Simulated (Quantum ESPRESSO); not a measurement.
# F K-edge XANES of CaF2 (Fluorite, Fm-3m), part 4 of 4

Aim: the near-edge shape at the F K edge of CaF2 (Fluorite, Fm-3m), and what the core hole does to it.

Quantum ESPRESSO 7.5; X-ray absorption near-edge structure, plane-wave PAW PBE, one-electron final states by a Lanczos continued fraction.

So far. Step 8 (Spectrum with FCH, F atom 2): The hole costs E(hole) − E(ground) = 685.55 eV, and the lowest empty level of the hole cell lies at 10.46 eV, which puts the zero at 696.02 eV. One term is added: -9.97 eV, since the hole is spin-paired here and a spin-polarised one costs that much less in the free atom (computed apart). The photon energy is then 686.05 eV. The functional and the charged cell's background leave an error of a few eV in such absolute values.

### Step 14. Supercell with FCH, F atom 2

Level of this step: plane-wave PAW DFT, PBE, scalar-relativistic, self-consistent field (Quantum ESPRESSO).

Another set-up is tried: k mesh of the field to 1×1×1.

The input, scf.in:

```
&control
   calculation='scf', prefix='x', pseudo_dir='../pp', outdir='tmp', tprnfor=.true.
/
&system
   ibrav=0, nat=12, ntyp=3, nbnd=52
   ecutwfc=57, ecutrho=360
   occupations='fixed'
   tot_charge=1
/
&electrons
   conv_thr=1.2e-07, electron_maxstep=120
   mixing_beta=0.5
/
ATOMIC_SPECIES
Ca 1.0 Ca.pbe-spn-kjpaw.UPF
F0 1.0 F.pbe-n-kjpaw-1sch.UPF
F 1.0 F.pbe-n-kjpaw.UPF
CELL_PARAMETERS angstrom
  0.00000000 -5.46200000 0.00000000
  -5.46200000 0.00000000 0.00000000
  0.00000000 0.00000000 -5.46200000
ATOMIC_POSITIONS crystal
Ca   0.00000000 0.00000000 0.00000000
Ca   0.50000000 0.00000000 0.50000000
Ca   0.00000000 0.50000000 0.50000000
Ca   0.50000000 0.50000000 0.00000000
F0   0.25000000 0.25000000 0.25000000
F    0.75000000 0.25000000 0.75000000
F    0.25000000 0.75000000 0.75000000
F    0.75000000 0.75000000 0.25000000
F    0.75000000 0.75000000 0.75000000
F    0.25000000 0.75000000 0.25000000
F    0.75000000 0.25000000 0.25000000
F    0.25000000 0.25000000 0.75000000
K_POINTS automatic
1 1 1 0 0 0
```

On the command line:

```bash
$ OMP_NUM_THREADS=1 mpirun --oversubscribe --bind-to none -np 4 pw.x -in scf.in > scf.out
```

The program printed:

```text
     [... banner and references ...]
[banner, memory and clock lines left out]
using ibrav=0 with symmetry is DISCOURAGED, use correct ibrav instead

     bravais-lattice index     =            0
     lattice parameter (alat)  =      10.3217  a.u.
     unit-cell volume          =    1099.6429 (a.u.)^3
     number of atoms/cell      =           12
     number of atomic types    =            3
     number of electrons       =        96.00
     number of Kohn-Sham states=           52
[...]
Forces acting on atoms (cartesian axes, Ry/au):

     atom    1 type  1   force =     0.05614373    0.05614373    0.05614373
     atom    2 type  1   force =     0.05614373   -0.05614373   -0.05614373
     atom    3 type  1   force =    -0.05614373    0.05614373   -0.05614373
[...]
atom   11 type  3   force =    -0.00000000   -0.00000000   -0.00000000
     atom   12 type  3   force =    -0.00000000   -0.00000000   -0.00000000

     Total force =     0.194488     Total SCF correction =     0.000464

     XML data file, charge density, pseudopotentials, collected wavefunctions
[key lines of the parts left out:]
!    total energy              =   -1025.58745752 Ry
convergence has been achieved in  11 iterations
```

It took 14 s on 4 MPI ranks of Arm Neoverse V1, shared host; peak memory 0.18 GiB; 56 s of CPU time.

The run finished. A setting was moved off its sound value on purpose, so it serves as a test and not as the result.

The fault put into the input: the field is made at the zone centre alone.

### Step 15. Spectrum with FCH, F atom 2

Another set-up is tried: k mesh of the field to 1×1×1.

The input, xspectra.in:

```
&input_xspectra
   calculation='xanes_dipole', edge='K'
   prefix='x', outdir='tmp', xiabs=2, xe0=7.3324
   xonly_plot=.false., x_save_file='xanes.sav'
   xniter=3000, xcheck_conv=20, xerror=0.005
   xcoordcrys=.false., xepsilon(1)=1, xepsilon(2)=0, xepsilon(3)=0
/
&plot
   xnepoint=413, xemin=-10, xemax=45, terminator=.true., cut_occ_states=.true.
   xgamma=0.4
/
&pseudos
   filecore='../F.wfc'
/
&cut_occ
   cut_desmooth=0.1, cut_stepl=0.05, cut_stepu=0.05, cut_ierror=1e-5
/
3 3 3 0 0 0
```

On the command line:

```bash
$ OMP_NUM_THREADS=1 mpirun --oversubscribe --bind-to none -np 4 xspectra.x -nk 4 -in xspectra.in > xspectra.out
```

The program printed:

```text
     [... banner and references ...]
Reading input_file

     calculation: xanes_dipole

     xepsilon  [cartesian coordinates]:   1.000000   0.000000   0.000000

     xonly_plot: FALSE
        => complete calculation: Lanczos + spectrum plot

     filecore (core-wavefunction file): ../F.wfc

     main plot parameters:
        cut_occ_states: TRUE
        gamma_mode:  constant
        -> using xgamma [eV]:  0.40
        xemin [eV]: -10.00
        xemax [eV]:  45.00
        xnepoint:  413
        xe0 [eV]:   7.332400 (energy zero read in input file)

[...]
Results of STEP 1 successfully written in x_save_file
     x_save_file name:
     ->  xanes.sav
     x_save_file version:  2

     ... End STEP 1 ...

     ... Begin STEP 2 ...

     The spectrum is calculated using the following parameters:
        xe0 [eV]:    7.3324
        the occupied states are elimintate from the spectrum
        xemin [eV]: -10.00
        xemax [eV]:  45.00
        xnepoint:  413
        constant broadening parameter [eV]:    0.400
        Core level energy [eV]:  -696.7
         (from electron binding energy of neutral atoms in X-ray data booklet)

     Cross-section successfully written in xanes.dat

     ... End STEP 2 ...

                                END JOB XSpectra
```

Wall time 24 s (4 MPI ranks); peak memory 0.2 GiB; 97 s of CPU time.

The run finished. A setting was moved off its sound value on purpose, so it serves as a test and not as the result.

The fault put into the input: the field is made at the zone centre alone.

This run also has another mesh (3×3×3 against 4×4×4), so the 14 % r.m.s. difference can't be laid on the changed setting alone. The highest intensity below 16 eV goes from 3.4 eV (2.28) to 3.5 eV (2.26).

```tsv
E (eV)	first run	this run
-2.0	0.06	0.06
-0.5	0.14	0.14
1.0	1.10	1.16
2.5	1.22	1.23
4.0	1.36	1.28
5.5	0.65	0.46
7.0	1.31	1.35
8.5	1.02	1.14
10.0	1.20	0.96
11.5	0.74	1.14
13.0	0.78	0.71
14.5	0.74	0.90
16.0	0.71	0.59
17.5	1.17	1.19
19.0	0.71	0.64
20.5	0.54	0.60
22.0	0.44	0.32
23.5	0.44	0.41
25.0	0.78	0.61
26.5	1.00	0.96
28.0	1.39	1.26
29.5	1.08	1.25
31.0	0.89	0.73
```

### Step 16. With and without the hole

Both curves are counted from their own zero, so only the shift of weight within the empty states shows.

```tsv
E (eV)	no hole	FCH
-2.0	0.05	0.06
-1.0	0.08	0.10
0.0	0.19	0.23
1.0	0.95	1.10
2.0	0.91	1.29
3.0	1.36	1.72
4.0	1.86	1.36
5.0	0.73	0.63
6.0	0.60	0.61
7.0	1.03	1.31
8.0	1.20	1.25
9.0	0.99	0.96
10.0	1.44	1.20
11.0	1.25	1.08
12.0	0.98	0.76
13.0	0.64	0.78
14.0	0.76	0.80
15.0	0.85	0.79
16.0	0.82	0.71
17.0	0.88	0.77
18.0	1.18	1.33
19.0	0.77	0.71
20.0	0.83	0.55
21.0	0.48	0.46
22.0	0.31	0.44
23.0	0.35	0.33
24.0	0.33	0.49
25.0	0.46	0.78
26.0	0.77	1.09
27.0	0.54	0.90
28.0	0.95	1.39
29.0	1.24	1.25
30.0	0.87	0.93
31.0	0.72	0.89
32.0	0.91	0.86
```

With each curve scaled to its own mean, the area from −2 to 6 eV with the hole is 7.1 against 6.5, and the centre of weight from −1 to 20 eV moves by -0.5 eV (first and strongest maxima below 20 eV: 1.3 eV (1.22), 3.7 eV (2.30), 10.3 eV (1.46) and 18.3 eV (1.24) without the hole, 1.4 eV (1.92), 3.4 eV (2.28) and 7.4 eV (1.65) with it); the shape changes all the same, by 22 % r.m.s.

### Step 17. What came out

```json
{
  "absorber and edge": "F K, atom 2 of the ground-state input (counted from 1)",
  "surroundings": "4 Ca at 2.37 Å (tetrahedral, site symmetry -43m)",
  "highest intensity below 16 eV": "3.4 eV above the zero, height 2.28",
  "photon energy of the zero, with the added terms": "686.0 eV (raw 696.0 eV; uncertain by a few eV)"
}
```

The F K edge of atom 2, with 4 Ca at 2.37 Å (tetrahedral, site symmetry -43m), has its highest intensity of the first 16 eV at 3.4 eV above the zero, near 689 eV in photon energy (uncertain by a few eV), 2.3 times the mean level of the first 20 eV (Lorentzian half width 0.4 eV). With each curve scaled to its own mean, the area from −2 to 6 eV with the hole is 7.1 against 6.5, and the centre of weight from −1 to 20 eV moves by -0.5 eV (first and strongest maxima below 20 eV: 1.3 eV (1.22), 3.7 eV (2.30), 10.3 eV (1.46) and 18.3 eV (1.24) without the hole, 1.4 eV (1.92), 3.4 eV (2.28) and 7.4 eV (1.65) with it); the shape changes all the same, by 22 % r.m.s. Changing the core hole to XCH alters the shape by 17 % r.m.s., a modest effect on the whole. The holes are only 5.5 Å apart, so the shape is probably not converged with cell size; no larger cell was run here. The structure is a published determination, not relaxed.

[Banner, clock and machine lines of the logs are left out without a mark of their own.]

[Logs are printed without paths, hosts, clocks, repeated set-up lines and the standing remarks that a program may print on its own settings, such as how far it seeks lower states.]

[Hosts, paths, dates, database ids (printed as entryN), source tags and the programs' standing remarks are cut or masked in the printed files.]

[Lists of maxima count a maximum above −3 eV only where it reaches 4 % of the highest in the window and stands out from its surroundings by 2 % of it (1.5 % where it reaches 55 %); shoulders and weaker maxima are passed over, and of the rest the first, up to two pre-edge ones and the few strongest are named.]
